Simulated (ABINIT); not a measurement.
## SrTiO3 (Tausonite): changed settings of a GW run in ABINIT

Aim: change inputs of a GW run on SrTiO3 (Tausonite) and see what moves.

Calculated with ABINIT 10.8.3; PBE and many-body steps on it, plane waves.

**1. Set-up**

It takes space group Pm-3m (No. 221, cubic). The conventional cell has a = 3.905 Å, b = 3.905 Å, c = 3.905 Å, α = 90.00°, β = 90.00°, γ = 90.00°. Sr has 12 O at 2.76 Å nearest. Nearest to Ti lie 6 O at 1.95 Å. Nearest to O lie 2 Ti at 1.95 Å and 4 Sr at 2.76 Å. Farther neighbours and most contacts between anions are not listed.

The cell and positions come from the Crystallography Open Database and are kept as given unless a step says otherwise.

**2. Screening, 4×4×4 mesh, 130 bands, screening to 163.3 eV**

This step: ABINIT 10.8.3; RPA screening on PBE, plane waves, norm-conserving pseudopotentials.

The RPA dielectric matrix is built and inverted for each q.

The input, run.abi:

```
acell 3*1.0 Angstrom
rprim 
  3.905280000000 0.000000000000 0.000000000000
  0.000000000000 3.905280000000 0.000000000000
  0.000000000000 0.000000000000 3.905280000000
ntypat 3
znucl 38 22 8
natom 5
typat 1 2 3 3 3
xred 
  0.500000000000 0.500000000000 0.500000000000
  0.000000000000 0.000000000000 0.000000000000
  0.500000000000 0.000000000000 0.000000000000
  0.000000000000 0.500000000000 0.000000000000
  0.000000000000 0.000000000000 0.500000000000
pp_dirpath "pseudos"
pseudos "Sr.upf, Ti.upf, O.upf"
ecut 38
ngkpt 4 4 4
nshiftk 1
shiftk 0 0 0
kptopt 1
chksymbreak 0
istwfk *1
occopt 1
irdwfk 1
optdriver 3
nband 130
ecuteps 6
inclvkb 2
awtr 1
symchi 1
indata_prefix "in"
outdata_prefix "out"
tmpdata_prefix "tmp"
```

Started as:

```sh
$ OMP_NUM_THREADS=1 mpirun -n 4 abinit run.abi > log
```

Log:

```text
.Version 10.8.3 of ABINIT. v10.8.2 released Aug 2026.

 Symmetries : space group Pm -3 m (#221); Bravais cP (primitive cubic)
[... echo of the input left out ...]
== DATASET  1 ==================================================================
-   mpi_nproc: 4, omp_nthreads: 1 (-1 if OMP is not activated)

--- !DatasetInfo
iteration_state: {dtset: 1, }
dimensions: {natom: 5, nkpt: 10, mband: 130, nsppol: 1, nspinor: 1, nspden: 1, mpw: 4632, }
cutoff_energies: {ecut:  38.0, pawecutdg:  -1.0, }
electrons: {nelect:   4.00000000E+01, charge:   0.00000000E+00, occopt:   1.00000000E+00, tsmear:   1.00000000E-02, }

 SCREENING: Calculation of the susceptibility and dielectric matrices

 Based on a program developped by R.W. Godby, V. Olevano, G. Onida, and L. Reining.
 Incorporated in ABINIT by V. Olevano, G.-M. Rignanese, and M. Torrent.
.Using double precision arithmetic ; gwpc =  8

[... cell and pseudopotentials left out ...]
--------------------------------------------------------------------------------

 ==== K-mesh for the wavefunctions ====
 Number of points in the irreducible wedge :    10
[... list of points left out ...]
 Together with 48 symmetry operations and time-reversal symmetry
 yields    64 points in the full Brillouin Zone.

 ==== Q-mesh for the screening function ====
 Number of points in the irreducible wedge :    10
[... list of points left out ...]
 Together with 48 symmetry operations and time-reversal symmetry
 yields    64 points in the full Brillouin Zone.

 setmesh: FFT mesh size selected  =    30x   30x   30
          total number of points  =        27000

 vcoul_init : cutoff-mode = AUXILIARY_FUNCTION
 q-points for optical limit:   1
     1)      0.000010    0.000020    0.000030

- screening: taking advantage of time-reversal symmetry
- Maximum band index for partially occupied states nbvw = 20
- Remaining bands to be divided among processors   nbcw = 110
- Number of bands treated by each node ~27

 Number of electrons calculated from density =   40.0000; Expected =   40.0000
 average of density, n =  0.099519
 r_s =    1.3387
 omega_plasma =   30.4305 [eV]

 calculating chi0 at frequencies [eV] :
  1    0.000000E+00    0.000000E+00
  2    0.000000E+00    3.043050E+01

--------------------------------------------------------------------------------
  q-point number  1        q = ( 0.000000, 0.000000, 0.000000) [r.l.u.]
--------------------------------------------------------------------------------
[... chi0 elements left out ...]
 For q-point:  0.000010 0.000020 0.000030
  dielectric constant =   6.3999
  dielectric constant without local fields =   6.7706

  Average fulfillment of the sum rule on Im[epsilon] for q-point    1 :     65.31  [%]
[... wings left out ...]
  q-point number  2        q = ( 0.250000, 0.000000, 0.000000) [r.l.u.]
--------------------------------------------------------------------------------
[... chi0 elements left out ...]
  Average fulfillment of the sum rule on Im[epsilon] for q-point    2 :     76.16  [%]

 [... 8 further q-points ...]
```

Wall time 76 s (4 MPI ranks of Arm Neoverse V2, shared host); peak memory 1.3 GiB; 5.1 min of CPU time.

Numbers from this step:

```
ε∞ with local fields, on this mesh, along the program's q direction : 6.400
the same without local fields                                       : 6.771
plasma frequency                                                    : 30.43 eV
plane waves in the screening matrix                                 : 257
```

Local fields lower ε∞ by 5 %. On a Γ-centred mesh this coarse the value itself is usually too large, while a short band sum pulls it down.

**3. Base**

The self-energy is evaluated for the states that the input lists, and the levels follow from it, in one-shot runs by the linearised quasiparticle equation.

This step: G0W0 on PBE, plane waves, norm-conserving pseudopotentials.

Changes to run.abi since step 2:

```diff
@@ -26,8 +26,17 @@
 irdwfk 1
-optdriver 3
+optdriver 4
 nband 130
+gwcalctyp 0
+ecutsigx 38
+symsigma 1
+nkptgw 2
+kptgw 
+  0.5000000000 0.5000000000 0.5000000000
+  0.0000000000 0.0000000000 0.0000000000
+bdgw 
+  18 23
+  18 23
 ecuteps 6
-inclvkb 2
-awtr 1
-symchi 1
+irdscr 1
+ppmodel 1
 indata_prefix "in"
```

Log:

```text
.Version 10.8.3 of ABINIT. v10.8.2 released Aug 2026.

 Symmetries : space group Pm -3 m (#221); Bravais cP (primitive cubic)
[... echo of the input left out ...]
== DATASET  1 ==================================================================
-   mpi_nproc: 4, omp_nthreads: 1 (-1 if OMP is not activated)

--- !DatasetInfo
iteration_state: {dtset: 1, }
dimensions: {natom: 5, nkpt: 10, mband: 130, nsppol: 1, nspinor: 1, nspden: 1, mpw: 4632, }
cutoff_energies: {ecut:  38.0, pawecutdg:  -1.0, }
electrons: {nelect:   4.00000000E+01, charge:   0.00000000E+00, occopt:   1.00000000E+00, tsmear:   1.00000000E-02, }

 SIGMA: Calculation of the GW corrections

 Based on a program developped by R.W. Godby, V. Olevano, G. Onida, and L. Reining.
 Incorporated in ABINIT by V. Olevano, G.-M. Rignanese, and M. Torrent.
.Using double precision arithmetic ; gwpc =  8

[... cell and pseudopotentials left out ...]
--------------------------------------------------------------------------------

 ==== K-mesh for the wavefunctions ====
 Number of points in the irreducible wedge :    10
[... list of points left out ...]
 Together with 48 symmetry operations and time-reversal symmetry
 yields    64 points in the full Brillouin Zone.

 ==== Q-mesh for screening function ====
 Number of points in the irreducible wedge :    10
[... list of points left out ...]
 Together with 48 symmetry operations and time-reversal symmetry
 yields    64 points in the full Brillouin Zone.

 vcoul_init : cutoff-mode = AUXILIARY_FUNCTION
 q-points for optical limit:   1
     1)      0.000010    0.000020    0.000030
 setmesh: FFT mesh size selected  =    45x   45x   45
          total number of points  =        91125

 Number of electrons calculated from density =   40.0000; Expected =   40.0000
 average of density, n =  0.099519
 r_s =    1.3387
 omega_plasma =   30.4305 [eV]

 === KS Band Gaps ===
  >>>> For spin  1
   Minimum direct gap =   2.2628 [eV], located at k-point      :   0.0000  0.0000  0.0000
   Fundamental gap    =   1.9077 [eV], Top of valence bands at :   0.5000  0.5000  0.5000
                                       Bottom of conduction at :   0.0000  0.0000  0.0000
 SIGMA fundamental parameters:
 PLASMON POLE MODEL  1
 number of plane-waves for SigmaX                 4457
 number of plane-waves for SigmaC and W            257
 number of plane-waves for wavefunctions          4457
 number of bands                                   130
 number of independent spin polarizations            1
 number of spinorial components                      1
 number of k-points in IBZ                          10
 number of q-points in IBZ                          10
 number of symmetry operations                      48
 number of k-points in BZ                           64
 number of q-points in BZ                           64
 number of frequencies for dSigma/dE                 9
 frequency step for dSigma/dE [eV]                0.25
 number of omega for Sigma on real axis              0
 max omega for Sigma on real axis  [eV]           0.00
 zcut for avoiding poles [eV]                     0.10

 EPSILON^-1 parameters (SCR file):
 dimension of the eps^-1 matrix on file            257
 dimension of the eps^-1 matrix used               257
 number of plane-waves for wavefunctions          4457
 number of bands                                   130
 number of q-points in IBZ                          10
 number of frequencies                               2
 number of real frequencies                          1
 number of imag frequencies                          1

 matrix elements of self-energy operator (all in [eV])

 Perturbative Calculation

--- !SelfEnergy_ee
iteration_state: {dtset: 1, }
kpoint     : [   0.500,    0.500,    0.500, ]
spin       : 1
KS_gap     :    4.517
QP_gap     :    6.419
Delta_QP_KS:    1.903
data: !SigmaeeData |
     Band     E0 <VxcDFT>   SigX SigC(E0)      Z dSigC/dE  Sig(E)    E-E0       E
       18   6.925 -20.195 -25.189   4.949   0.769  -0.300 -20.230  -0.035   6.891
       19   6.925 -20.195 -25.189   4.949   0.769  -0.300 -20.230  -0.035   6.891
       20   6.925 -20.195 -25.189   4.949   0.769  -0.300 -20.230  -0.035   6.891
       21  11.442 -21.983 -12.959  -6.490   0.737  -0.357 -20.115   1.868  13.310
       22  11.442 -21.983 -12.959  -6.490   0.737  -0.357 -20.115   1.868  13.310
       23  11.442 -21.983 -12.959  -6.490   0.737  -0.357 -20.115   1.868  13.310

--- !SelfEnergy_ee
iteration_state: {dtset: 1, }
kpoint     : [   0.000,    0.000,    0.000, ]
spin       : 1
KS_gap     :    2.263
QP_gap     :    3.855
Delta_QP_KS:    1.593
data: !SigmaeeData |
     Band     E0 <VxcDFT>   SigX SigC(E0)      Z dSigC/dE  Sig(E)    E-E0       E
[...]
21   8.833 -18.883 -11.450  -5.457   0.782  -0.278 -17.337   1.546  10.379
       22   8.833 -18.883 -11.450  -5.457   0.782  -0.278 -17.337   1.546  10.379
       23   8.833 -18.883 -11.450  -5.457   0.782  -0.278 -17.337   1.546  10.379

== END DATASET(S) ==============================================================
================================================================================

 -outvars: echo values of variables after computation  --------
           etotal      0.0000000000E+00
            nband         130
             nkpt          10
          spgroup         221
 [... the other variables as echoed above ...]

 Calculation completed.
```

It took 14 s on 4 MPI ranks; peak memory 1.2 GiB; 56 s of CPU time.

Numbers from this step:

| Property | Result |
| --- | --- |
| G0W0 gap on the points computed | 3.488 eV |
| starting gap on the mesh | 1.908 eV |
| k of the valence top | 0.5, 0.5, 0.5 |
| k of the conduction bottom | 0, 0, 0 |
| Z at the valence top | 0.769 |
| Z at the conduction bottom | 0.782 |
| least direct G0W0 gap on the computed points | 3.856 eV |

The gap on the mesh goes from 1.91 eV to 3.49 eV, a correction of +1.58 eV.

**4. Scissors in G**

Changes to run.abi since step 3:

```diff
@@ -41,2 +41,3 @@
 ppmodel 1
+mbpt_sciss 1.0 eV
 indata_prefix "in"
```

Log:

```text
.Version 10.8.3 of ABINIT. v10.8.2 released Aug 2026.

 Symmetries : space group Pm -3 m (#221); Bravais cP (primitive cubic)
[... echo of the input left out ...]
== DATASET  1 ==================================================================
-   mpi_nproc: 4, omp_nthreads: 1 (-1 if OMP is not activated)

--- !DatasetInfo
iteration_state: {dtset: 1, }
dimensions: {natom: 5, nkpt: 10, mband: 130, nsppol: 1, nspinor: 1, nspden: 1, mpw: 4632, }
cutoff_energies: {ecut:  38.0, pawecutdg:  -1.0, }
electrons: {nelect:   4.00000000E+01, charge:   0.00000000E+00, occopt:   1.00000000E+00, tsmear:   1.00000000E-02, }

 SIGMA: Calculation of the GW corrections

 Based on a program developped by R.W. Godby, V. Olevano, G. Onida, and L. Reining.
 Incorporated in ABINIT by V. Olevano, G.-M. Rignanese, and M. Torrent.
.Using double precision arithmetic ; gwpc =  8

[... cell and pseudopotentials left out ...]
--------------------------------------------------------------------------------

 ==== K-mesh for the wavefunctions ====
 Number of points in the irreducible wedge :    10
[... list of points left out ...]
 Together with 48 symmetry operations and time-reversal symmetry
 yields    64 points in the full Brillouin Zone.

 ==== Q-mesh for screening function ====
 Number of points in the irreducible wedge :    10
[... list of points left out ...]
 Together with 48 symmetry operations and time-reversal symmetry
 yields    64 points in the full Brillouin Zone.

 vcoul_init : cutoff-mode = AUXILIARY_FUNCTION
 q-points for optical limit:   1
     1)      0.000010    0.000020    0.000030
 setmesh: FFT mesh size selected  =    45x   45x   45
          total number of points  =        91125

 Number of electrons calculated from density =   40.0000; Expected =   40.0000
[...]
max omega for Sigma on real axis  [eV]           0.00
 zcut for avoiding poles [eV]                     0.10
 scissor energy [eV]                              1.00

 EPSILON^-1 parameters (SCR file):
 dimension of the eps^-1 matrix on file            257
 dimension of the eps^-1 matrix used               257
 number of plane-waves for wavefunctions          4457
 number of bands                                   130
 number of q-points in IBZ                          10
 number of frequencies                               2
 number of real frequencies                          1
 number of imag frequencies                          1

 matrix elements of self-energy operator (all in [eV])

 Perturbative Calculation

--- !SelfEnergy_ee
iteration_state: {dtset: 1, }
kpoint     : [   0.500,    0.500,    0.500, ]
spin       : 1
KS_gap     :    4.517
QP_gap     :    6.624
Delta_QP_KS:    2.107
data: !SigmaeeData |
     Band     E0 <VxcDFT>   SigX SigC(E0)      Z dSigC/dE  Sig(E)    E-E0       E
       18   6.925 -20.195 -25.189   4.995   0.771  -0.298 -20.194   0.001   6.926
       19   6.925 -20.195 -25.189   4.995   0.771  -0.298 -20.194   0.001   6.926
       20   6.925 -20.195 -25.189   4.995   0.771  -0.298 -20.194   0.001   6.926
[...]
--- !SelfEnergy_ee
iteration_state: {dtset: 1, }
kpoint     : [   0.000,    0.000,    0.000, ]
spin       : 1
KS_gap     :    2.263
QP_gap     :    4.011
Delta_QP_KS:    1.748
data: !SigmaeeData |
     Band     E0 <VxcDFT>   SigX SigC(E0)      Z dSigC/dE  Sig(E)    E-E0       E
[...]
22   8.833 -18.883 -11.450  -5.491   0.783  -0.277 -17.145   1.738  10.570
       23   8.833 -18.883 -11.450  -5.491   0.783  -0.277 -17.145   1.738  10.570

== END DATASET(S) ==============================================================
================================================================================

 -outvars: echo values of variables after computation  --------
           etotal      0.0000000000E+00
            nband         130
             nkpt          10
          spgroup         221
 [... the other variables as echoed above ...]

 Calculation completed.
```

Run time: 14 s. Hardware: 4 MPI ranks; peak memory 1.2 GiB; 57 s of CPU time.

This step gave:

| Item | Value |
| --- | --- |
| G0W0 gap on the points computed | 3.644 eV |
| starting gap on the mesh | 1.908 eV |
| k of the valence top | 0.5, 0.5, 0.5 |
| k of the conduction bottom | 0, 0, 0 |
| Z at the valence top | 0.771 |
| Z at the conduction bottom | 0.783 |
| least direct G0W0 gap on the computed points | 4.010 eV |

**5. Exchange cutoff**

Changes to run.abi since step 4:

```diff
@@ -29,3 +29,3 @@
 gwcalctyp 0
-ecutsigx 38
+ecutsigx 11.4
 symsigma 1
@@ -41,3 +41,2 @@
 ppmodel 1
-mbpt_sciss 1.0 eV
 indata_prefix "in"
```

Log:

```text
.Version 10.8.3 of ABINIT. v10.8.2 released Aug 2026.

 Symmetries : space group Pm -3 m (#221); Bravais cP (primitive cubic)
[... echo of the input left out ...]
== DATASET  1 ==================================================================
-   mpi_nproc: 4, omp_nthreads: 1 (-1 if OMP is not activated)

--- !DatasetInfo
iteration_state: {dtset: 1, }
dimensions: {natom: 5, nkpt: 10, mband: 130, nsppol: 1, nspinor: 1, nspden: 1, mpw: 4632, }
cutoff_energies: {ecut:  38.0, pawecutdg:  -1.0, }
electrons: {nelect:   4.00000000E+01, charge:   0.00000000E+00, occopt:   1.00000000E+00, tsmear:   1.00000000E-02, }

 SIGMA: Calculation of the GW corrections

 Based on a program developped by R.W. Godby, V. Olevano, G. Onida, and L. Reining.
 Incorporated in ABINIT by V. Olevano, G.-M. Rignanese, and M. Torrent.
.Using double precision arithmetic ; gwpc =  8

[... cell and pseudopotentials left out ...]
--------------------------------------------------------------------------------

 ==== K-mesh for the wavefunctions ====
 Number of points in the irreducible wedge :    10
[... list of points left out ...]
 Together with 48 symmetry operations and time-reversal symmetry
 yields    64 points in the full Brillouin Zone.

 ==== Q-mesh for screening function ====
 Number of points in the irreducible wedge :    10
[... list of points left out ...]
 Together with 48 symmetry operations and time-reversal symmetry
 yields    64 points in the full Brillouin Zone.

 vcoul_init : cutoff-mode = AUXILIARY_FUNCTION
 q-points for optical limit:   1
     1)      0.000010    0.000020    0.000030
 setmesh: FFT mesh size selected  =    32x   32x   32
          total number of points  =        32768

 Number of electrons calculated from density =   40.0000; Expected =   40.0000
[...]
number of omega for Sigma on real axis              0
 max omega for Sigma on real axis  [eV]           0.00
 zcut for avoiding poles [eV]                     0.10

 EPSILON^-1 parameters (SCR file):
 dimension of the eps^-1 matrix on file            257
 dimension of the eps^-1 matrix used               257
 number of plane-waves for wavefunctions          4457
 number of bands                                   130
 number of q-points in IBZ                          10
 number of frequencies                               2
 number of real frequencies                          1
 number of imag frequencies                          1

 matrix elements of self-energy operator (all in [eV])

 Perturbative Calculation

--- !SelfEnergy_ee
iteration_state: {dtset: 1, }
kpoint     : [   0.500,    0.500,    0.500, ]
spin       : 1
KS_gap     :    4.517
QP_gap     :    6.719
Delta_QP_KS:    2.203
data: !SigmaeeData |
     Band     E0 <VxcDFT>   SigX SigC(E0)      Z dSigC/dE  Sig(E)    E-E0       E
       18   6.925 -20.195 -24.836   4.949   0.769  -0.300 -19.959   0.236   7.161
       19   6.925 -20.195 -24.836   4.949   0.769  -0.300 -19.959   0.236   7.161
       20   6.925 -20.195 -24.836   4.949   0.769  -0.300 -19.959   0.236   7.161
[...]
--- !SelfEnergy_ee
iteration_state: {dtset: 1, }
kpoint     : [   0.000,    0.000,    0.000, ]
spin       : 1
KS_gap     :    2.263
QP_gap     :    4.034
Delta_QP_KS:    1.771
data: !SigmaeeData |
     Band     E0 <VxcDFT>   SigX SigC(E0)      Z dSigC/dE  Sig(E)    E-E0       E
[...]
22   8.833 -18.883 -10.864  -5.457   0.782  -0.278 -16.879   2.004  10.837
       23   8.833 -18.883 -10.864  -5.457   0.782  -0.278 -16.879   2.004  10.837

== END DATASET(S) ==============================================================
================================================================================

 -outvars: echo values of variables after computation  --------
           etotal      0.0000000000E+00
            nband         130
             nkpt          10
          spgroup         221
 [... the other variables as echoed above ...]

 Calculation completed.
```

Run time: 14 s. Hardware: 4 MPI ranks; peak memory 1.2 GiB.

Numbers from this step:

| Property | Result |
| --- | --- |
| G0W0 gap on the points computed | 3.676 eV |
| starting gap on the mesh | 1.908 eV |
| k of the valence top | 0.5, 0.5, 0.5 |
| k of the conduction bottom | 0, 0, 0 |
| Z at the valence top | 0.769 |
| Z at the conduction bottom | 0.782 |
| least direct G0W0 gap on the computed points | 4.033 eV |

[end of part 1 of 2]

[Paths, hosts, dates, memory and timing lines, banners, echoed tables and standing remarks are left out of the program output.]

[Logs are printed without paths, hosts, clocks, repeated set-up lines and the standing remarks that a program may print on its own settings, such as how far it seeks lower states.]

[Runs of the session that timed out or met a known fault of the program may be left out.]

[Hosts, paths, dates, database ids (printed as entryN), source tags and the programs' standing remarks are cut or masked in the printed files.]

[G0W0 gaps are taken among the corrected bands and points alone; a level outside them can change the order at an edge.]

[Where the unnamed code stands beside ABINIT at settings called matched, ABINIT's density can come from a denser mesh and the files from another edition; pairs whose starting gaps differed by over 0.03 eV were left out, so agreement reads better than it is.]
